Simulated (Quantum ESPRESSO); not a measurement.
# Angle-resolved view of monolayer T-CdBr2, strain -3 %, part 2 of 3

Aim: the bands that angle-resolved photoemission would see on monolayer T-CdBr2, strain -3 %, and the vacuum level. Spin–orbit coupling is left out of the bands unless a step names it.

Quantum ESPRESSO 7.5; DFT, PBEsol, plane waves, ultrasoft GBRV pseudopotentials, scalar-relativistic.

So far, gap on the k-mesh (eV): step 2 (relaxing the atoms) 3.31.

**3. Self-consistent run**

The self-consistent run comes first.

Contents of scf.in:

```
&control
  calculation = 'scf'
  prefix = 'pes'
  outdir = './tmp'
  pseudo_dir = './pp'
  tprnfor = .true.
/
&system
  ibrav = 0
  nat = 3
  ntyp = 2
  ecutwfc = 40.0
  ecutrho = 200.0
  occupations = 'smearing'
  nbnd = 21
  smearing = 'fd'
  degauss = 0.00147
/
&electrons
  conv_thr = 1.8e-08
  mixing_beta = 0.3
  electron_maxstep = 120
  mixing_mode = 'local-TF'
/
ATOMIC_SPECIES
Br 79.9040 br_pbesol_v1.4.uspp.F.UPF
Cd 112.4140 cd_pbesol_v1.uspp.F.UPF
CELL_PARAMETERS angstrom
 3.831500170 0.000000000 0.000000000
 -1.915750080 3.318174930 0.000000000
 0.000000000 0.000000000 18.111666050
ATOMIC_POSITIONS crystal
Br 0.333333330 0.666666670 0.589633400
Cd 0.666666670 0.333333330 0.500000000
Br 0.000000000 0.000000000 0.410366600
K_POINTS automatic
12 12 1 0 0 0
```

Started as:

```
> OMP_NUM_THREADS=1 mpirun -n 4 pw.x -nk 4 -in scf.in > scf.out
```

Output:

```text
[banner, memory and clock lines left out]
Program PWSCF v.7.5 starts

          URL

     Message from routine setup:
     using ibrav=0 with symmetry is DISCOURAGED, use correct ibrav instead

     G-vector sticks info

     bravais-lattice index     =            0
     lattice parameter (alat)  =       7.2405  a.u.
     unit-cell volume          =    1553.9002 (a.u.)^3
     number of atoms/cell      =            3
     number of atomic types    =            2
     number of electrons       =        26.00
     number of Kohn-Sham states=           21
     kinetic-energy cutoff     =      40.0000  Ry
     charge density cutoff     =     200.0000  Ry
     scf convergence threshold =      1.8E-08
     mixing beta               =       0.3000
     number of iterations used =            8  local-TF  mixing
     Exchange-correlation= SLA  PW   PSX  PSC
                           (   1   4  10   8   0   0   0)

     celldm(1)=   7.240486  celldm(2)=   0.000000  celldm(3)=   0.000000
     celldm(4)=   0.000000  celldm(5)=   0.000000  celldm(6)=   0.000000

     crystal axes: (cart. coord. in units of alat)
               a(1) = (   1.000000   0.000000   0.000000 )
               a(2) = (  -0.500000   0.866025   0.000000 )
               a(3) = (   0.000000   0.000000   4.727043 )

     reciprocal axes: (cart. coord. in units 2 pi/alat)
               b(1) = (  1.000000  0.577351 -0.000000 )
               b(2) = (  0.000000  1.154701  0.000000 )
               b(3) = (  0.000000 -0.000000  0.211549 )

     PseudoPot. # 1 for Br read from file:
     ./pp/br_pbesol_v1.4.uspp.F.UPF
     Pseudo is Ultrasoft + core correction, Zval =  7.0
     Generated by new atomic code, or converted to UPF format
     Using radial grid of  879 points,  6 beta functions with:
                l(1) =   0
                l(2) =   0
                l(3) =   1
                l(4) =   1
                l(5) =   2
                l(6) =   2
     Q(r) pseudized with  8 coefficients,  rinner =    1.200   1.200   1.200
                                                       1.200   1.200

     PseudoPot. # 2 for Cd read from file:
     ./pp/cd_pbesol_v1.uspp.F.UPF
     Pseudo is Ultrasoft + core correction, Zval = 12.0
     Generated by new atomic code, or converted to UPF format
     Using radial grid of  889 points,  6 beta functions with:
                l(1) =   0
                l(2) =   0
                l(3) =   1
                l(4) =   1
                l(5) =   2
                l(6) =   2
     Q(r) pseudized with  6 coefficients,  rinner =    1.000   1.000   1.000
                                                       1.000   1.000

     atomic species   valence    mass     pseudopotential
     Br                7.00    79.90400     Br( 1.00)
     Cd               12.00   112.41400     Cd( 1.00)

     12 Sym. Ops., with inversion, found ( 6 have fractional translation)

   Cartesian axes

     site n.     atom                  positions (alat units)
         1        Br     tau(   1) = (  -0.0000000   0.5773500   2.7872224  )
         2        Cd     tau(   2) = (   0.5000000   0.2886750   2.3635215  )
         3        Br     tau(   3) = (   0.0000000   0.0000000   1.9398206  )

     number of k points=    19  Fermi-Dirac smearing, width (Ry)=  0.0015
                       cart. coord. in units 2pi/alat
        k(    1) = (   0.0000000   0.0000000   0.0000000), wk =   0.0138889
        k(    2) = (   0.0000000   0.0962251   0.0000000), wk =   0.0833333
        k(    3) = (   0.0000000   0.1924502   0.0000000), wk =   0.0833333
        k(    4) = (   0.0000000   0.2886753   0.0000000), wk =   0.0833333
        k(    5) = (   0.0000000   0.3849004   0.0000000), wk =   0.0833333
        k(    6) = (   0.0000000   0.4811254   0.0000000), wk =   0.0833333
        k(    7) = (   0.0000000  -0.5773505   0.0000000), wk =   0.0416667
        k(    8) = (   0.0833333   0.1443376   0.0000000), wk =   0.0833333
        k(    9) = (   0.0833333   0.2405627   0.0000000), wk =   0.1666667
        k(   10) = (   0.0833333   0.3367878   0.0000000), wk =   0.1666667
        k(   11) = (   0.0833333   0.4330129   0.0000000), wk =   0.1666667
        k(   12) = (   0.0833333   0.5292380   0.0000000), wk =   0.1666667
        k(   13) = (   0.1666667   0.2886753   0.0000000), wk =   0.0833333
        k(   14) = (   0.1666667   0.3849004   0.0000000), wk =   0.1666667
        k(   15) = (   0.1666667   0.4811254   0.0000000), wk =   0.1666667
        k(   16) = (   0.1666667   0.5773505   0.0000000), wk =   0.0833333
        k(   17) = (   0.2500000   0.4330129   0.0000000), wk =   0.0833333
        k(   18) = (   0.2500000   0.5292380   0.0000000), wk =   0.1666667
        k(   19) = (   0.3333333   0.5773505   0.0000000), wk =   0.0277778

     Dense  grid:    74183 G-vectors     FFT dimensions: (  36,  36, 160)

     Smooth grid:    53291 G-vectors     FFT dimensions: (  30,  30, 144)

     Initial potential from superposition of free atoms

     starting charge      25.4999, renormalised to      26.0000

     negative rho (up, down):  2.100E-02 0.000E+00
     Starting wfcs are   17 randomized atomic wfcs +    4 random wfcs

     per-process dynamical memory:    64.1 Mb

     Self-consistent Calculation

     iteration #  1     ecut=    40.00 Ry     beta= 0.30
     Davidson diagonalization with overlap
     ethr =  1.00E-02,  avg # of iterations =  8.8

     Threshold (ethr) on eigenvalues was too large:
     Diagonalizing with lowered threshold

     Davidson diagonalization with overlap
     ethr =  8.42E-05,  avg # of iterations = 12.9

     negative rho (up, down):  2.052E-02 0.000E+00

     total energy              =    -195.69613403 Ry
     estimated scf accuracy    <       0.02599254 Ry

     iteration #  2     ecut=    40.00 Ry     beta= 0.30
     Davidson diagonalization with overlap
     ethr =  1.00E-04,  avg # of iterations =  1.1

     negative rho (up, down):  1.992E-02 0.000E+00

     total energy              =    -195.68840788 Ry
     estimated scf accuracy    <       0.01681171 Ry

     iteration #  3     ecut=    40.00 Ry     beta= 0.30
     Davidson diagonalization with overlap
     ethr =  6.47E-05,  avg # of iterations =  2.0

     negative rho (up, down):  2.047E-02 0.000E+00

     total energy              =    -195.69117881 Ry
     estimated scf accuracy    <       0.00046126 Ry

     iteration #  4     ecut=    40.00 Ry     beta= 0.30
     Davidson diagonalization with overlap
     c_bands:  1 eigenvalues not converged
     ethr =  1.77E-06,  avg # of iterations = 15.1

     negative rho (up, down):  2.066E-02 0.000E+00

     total energy              =    -195.69147064 Ry
     estimated scf accuracy    <       0.00014469 Ry

     iteration #  5     ecut=    40.00 Ry     beta= 0.30
     Davidson diagonalization with overlap
     ethr =  5.56E-07,  avg # of iterations =  4.5

     negative rho (up, down):  2.075E-02 0.000E+00

     total energy              =    -195.69147949 Ry
     estimated scf accuracy    <       0.00006453 Ry

     iteration #  6     ecut=    40.00 Ry     beta= 0.30
     Davidson diagonalization with overlap
     ethr =  2.48E-07,  avg # of iterations =  4.8

     negative rho (up, down):  2.073E-02 0.000E+00

     total energy              =    -195.69150230 Ry
     estimated scf accuracy    <       0.00002429 Ry

     iteration #  7     ecut=    40.00 Ry     beta= 0.30
     Davidson diagonalization with overlap
     ethr =  9.34E-08,  avg # of iterations =  4.3

     negative rho (up, down):  2.071E-02 0.000E+00

     total energy              =    -195.69151701 Ry
     estimated scf accuracy    <       0.00001612 Ry

     iteration #  8     ecut=    40.00 Ry     beta= 0.30
     Davidson diagonalization with overlap
     ethr =  6.20E-08,  avg # of iterations =  2.2

     negative rho (up, down):  2.091E-02 0.000E+00

     total energy              =    -195.69151823 Ry
     estimated scf accuracy    <       0.00000936 Ry

     iteration #  9     ecut=    40.00 Ry     beta= 0.30
     Davidson diagonalization with overlap
     ethr =  3.60E-08,  avg # of iterations =  4.6

     negative rho (up, down):  2.089E-02 0.000E+00

     total energy              =    -195.69152077 Ry
     estimated scf accuracy    <       0.00000261 Ry

     iteration # 10     ecut=    40.00 Ry     beta= 0.30
     Davidson diagonalization with overlap
     ethr =  1.00E-08,  avg # of iterations =  4.8

     negative rho (up, down):  2.092E-02 0.000E+00

     total energy              =    -195.69152184 Ry
     estimated scf accuracy    <       0.00000033 Ry

     iteration # 11     ecut=    40.00 Ry     beta= 0.30
     Davidson diagonalization with overlap
     ethr =  1.26E-09,  avg # of iterations =  5.4

     negative rho (up, down):  2.091E-02 0.000E+00

     total energy              =    -195.69152209 Ry
     estimated scf accuracy    <       0.00000007 Ry

     iteration # 12     ecut=    40.00 Ry     beta= 0.30
     Davidson diagonalization with overlap
     ethr =  2.76E-10,  avg # of iterations =  4.5

     negative rho (up, down):  2.091E-02 0.000E+00

     End of self-consistent calculation

          k = 0.0000 0.0000 0.0000 (  6687 PWs)   bands (ev):

   -17.0885 -16.6433 -10.1054 -10.1054  -9.9906  -9.7715  -9.7715  -6.6223
    -4.2505  -3.4897  -3.4897  -3.0032  -3.0032   0.3033   2.2558   3.4599
     3.6717   4.6290   5.3729   5.3729   5.6989

          k = 0.0000 0.0962 0.0000 (  6675 PWs)   bands (ev):

   -17.0546 -16.6311 -10.0962 -10.0926  -9.9723  -9.7781  -9.7726  -6.6185
    -4.2100  -3.7560  -3.5581  -3.2522  -3.0271   0.5503   2.5857   3.5312
     3.7520   4.5478   5.1864   5.4841   5.7502

          k = 0.0000 0.1925 0.0000 (  6657 PWs)   bands (ev):

   -16.9594 -16.5979 -10.0713 -10.0622  -9.9197  -9.7964  -9.7700  -6.6177
    -4.3657  -4.1200  -3.7713  -3.7456  -3.0837   1.0296   3.1609   3.7172
     3.9888   4.3359   5.2184   5.7168   5.8990

          k = 0.0000 0.2887 0.0000 (  6627 PWs)   bands (ev):

   -16.8229 -16.5526 -10.0393 -10.0349  -9.8416  -9.8206  -9.7488  -6.6500
    -5.0278  -4.4431  -3.9971  -3.8359  -3.1490   1.2611   3.0399   4.2086
     4.3353   4.7528   5.4572   5.8416   5.9078

          k = 0.0000 0.3849 0.0000 (  6636 PWs)   bands (ev):

   -16.6772 -16.5081 -10.0262 -10.0195  -9.8440  -9.7454  -9.7051  -6.7343
    -5.6465  -4.7498  -4.2411  -3.6885  -3.2069   1.0481   2.8938   4.5497
     4.7768   5.3481   5.4601   5.7785   5.8826

          k = 0.0000 0.4811 0.0000 (  6622 PWs)   bands (ev):

   -16.5611 -16.4787 -10.0293 -10.0253  -9.8505  -9.6606  -9.6580  -6.8270
    -6.1003  -4.8497  -4.4154  -3.5854  -3.2462   0.7426   2.7997   4.5828
     4.9431   5.6270   5.6624   6.0733   6.5734

          k = 0.0000-0.5774 0.0000 (  6660 PWs)   bands (ev):

   -16.5123 -16.4728 -10.0337 -10.0320  -9.8503  -9.6422  -9.6201  -6.8639
    -6.2711  -4.8612  -4.4784  -3.5522  -3.2602   0.6185   2.7568   4.6254
     4.7540   5.6115   6.5115   6.5588   6.8150

          k = 0.0833 0.1443 0.0000 (  6663 PWs)   bands (ev):

   -16.9900 -16.6085 -10.0758 -10.0736  -9.9379  -9.7889  -9.7731  -6.6159
    -4.1439  -4.1080  -3.9169  -3.3989  -3.1534   0.9117   3.1114   3.6288
     3.9107   4.3223   5.1870   5.5004   5.9840

          k = 0.0833 0.2406 0.0000 (  6632 PWs)   bands (ev):

[...]
4.2333   4.4080   5.3613   5.4772   6.3168

          k = 0.0833 0.3368 0.0000 (  6627 PWs)   bands (ev):

[...]
4.6037   5.0306   5.5226   5.6368   5.9118

          k = 0.0833 0.4330 0.0000 (  6636 PWs)   bands (ev):

[...]
5.0738   5.2799   5.5614   5.9093   6.2660

          k = 0.0833 0.5292 0.0000 (  6638 PWs)   bands (ev):

[...]
4.9175   5.3482   6.1602   6.5754   7.0134

          k = 0.1667 0.2887 0.0000 (  6627 PWs)   bands (ev):

[...]
4.6629   4.7855   5.4239   5.5910   6.1520

          k = 0.1667 0.3849 0.0000 (  6641 PWs)   bands (ev):

[...]
5.1016   5.3143   5.7416   5.8759   6.1709

          k = 0.1667 0.4811 0.0000 (  6642 PWs)   bands (ev):

[...]
5.3021   5.5039   6.0186   6.4038   6.7558

          k = 0.1667 0.5774 0.0000 (  6644 PWs)   bands (ev):

   -16.4800 -16.4603  -9.9958  -9.9627  -9.8376  -9.6922  -9.6684  -6.7968
    -6.0422  -5.0049  -4.8976  -3.6792  -3.5602   1.0244   3.4064   4.5533
     5.1778   5.5251   6.6757   6.7454   7.0604

          k = 0.2500 0.4330 0.0000 (  6637 PWs)   bands (ev):

   -16.5260 -16.4626  -9.9987  -9.9130  -9.8015  -9.7928  -9.6921  -6.7444
    -5.6880  -5.2873  -4.7028  -3.9283  -3.4999   1.2890   3.9189   3.9646
     5.6572   5.6826   6.3058   6.4128   6.6313

          k = 0.2500 0.5292 0.0000 (  6630 PWs)   bands (ev):

   -16.4653 -16.4489  -9.9636  -9.9073  -9.8151  -9.7518  -9.7065  -6.7388
    -5.7680  -5.3709  -5.0288  -3.8411  -3.5928   1.2306   3.8053   4.1313
     5.8384   6.1387   6.5808   6.7121   7.1089

          k = 0.3333 0.5774 0.0000 (  6615 PWs)   bands (ev):

   -16.4436 -16.4436  -9.9132  -9.9132  -9.7794  -9.7794  -9.7418  -6.7077
    -5.5298  -5.5297  -5.3341  -3.7338  -3.7338   1.2694   3.9757   3.9757
     6.3203   6.4880   6.6888   6.8448   6.8449

     the Fermi energy is    -1.9151 ev

!    total energy              =    -195.69152212 Ry
     estimated scf accuracy    <       0.00000001 Ry
     smearing contrib. (-TS)   =       0.00000000 Ry
     internal energy E=F+TS    =    -195.69152212 Ry

     The total energy is F=E-TS. E is the sum of the following terms:
     one-electron contribution =    -632.40704589 Ry
     hartree contribution      =     326.41374116 Ry
     xc contribution           =     -78.46251464 Ry
     ewald contribution        =     188.76429726 Ry

     convergence has been achieved in  12 iterations

     negative rho (up, down):  2.091E-02 0.000E+00

     Forces acting on atoms (cartesian axes, Ry/au):

     atom    1 type  1   force =    -0.00000000   -0.00000000    0.00175216
     atom    2 type  2   force =     0.00000000    0.00000000    0.00000000
     atom    3 type  1   force =     0.00000000    0.00000000   -0.00175216

     Total force =     0.002478     Total SCF correction =     0.000073

     XML data file, charge density, pseudopotentials, collected wavefunctions

                                        0.00s GPU  (     426 calls)
```

It took 48 s on 4 MPI ranks of Intel Xeon at 2.70GHz, shared host; 3.2 min of CPU time.

This step gave:

```
free energy  : -2662.5188 eV
Fermi energy : -1.915 eV
```

**4. Planar potential and vacuum level**

pp.x writes the bare plus Hartree potential and average.x takes its planar mean, whose flat part in the vacuum is the vacuum level.

Contents of pp.in:

```
&inputpp
  prefix = 'pes'
  outdir = './tmp'
  filplot = 'v.dat'
  plot_num = 11
/
```

Contents of average.in:

```
1
v.dat
1.0
400
3
3.779
```

Started as:

```
> OMP_NUM_THREADS=1 pp.x -in pp.in > pp.out
> OMP_NUM_THREADS=1 average.x < average.in > average.out
```

Output:

```text
[banner, memory and clock lines left out]
Program POST-PROC v.7.5 starts

          URL

     ./tmp/pes.save/

     IMPORTANT: XC functional enforced from input :
     Exchange-correlation= PBESOL
                           (   1   4  10   8   0   0   0)
     Any further DFT definition will be discarded
     Please, verify this is what you really want

     G-vector sticks info

     negative rho (up, down):  2.091E-02 0.000E+00

     Calling punch_plot, plot_num =  11
     Writing data to file  v.dat
     Message from routine chdens:
     namelist plot not found or invalid, exiting
```

Run time: 5.8 s. Hardware: 1 MPI rank.

This step gave:

```yaml
ionisation_potential_upper_face: 6.934 eV
upper_vacuum_level_less_the_lowest_empty_level_kohn_sham_affinity: 3.628 eV
ionisation_potential_lower_face: 6.934 eV
```

From the valence-band maximum. The planar mean, electrostatic potential by z:

```tsv
z (Å)	planar mean, electrostatic potential (eV)
0.0	6.93
0.5	6.93
1.0	6.93
1.5	6.93
2.0	6.93
2.5	6.93
3.0	6.93
3.5	6.93
4.0	6.93
4.5	6.93
5.0	6.92
5.5	6.85
6.0	6.49
6.5	4.68
7.0	2.24
7.5	8.51
8.0	-1.26
8.5	-2.62
9.0	-5.50
9.5	-3.46
10.0	-1.40
10.5	6.79
11.0	4.41
11.5	3.74
12.0	6.29
12.5	6.81
13.0	6.91
13.5	6.93
14.0	6.93
14.5	6.93
15.0	6.93
15.5	6.93
16.0	6.93
16.5	6.93
17.0	6.93
17.5	6.93
18.0	6.93
```

(Continued in part 3 of 3.)

[Logs are printed without paths, hosts, clocks, repeated set-up lines and the standing remarks that a program may print on its own settings, such as how far it seeks lower states.]

[Hosts, paths, dates, database ids (printed as entryN), source tags and the programs' standing remarks are cut or masked in the printed files.]

[Maps of the electrostatic potential energy from the unnamed code leave out the sawtooth potential of an applied field or a dipole correction, so their vacuum need not be flat; work functions include it.]
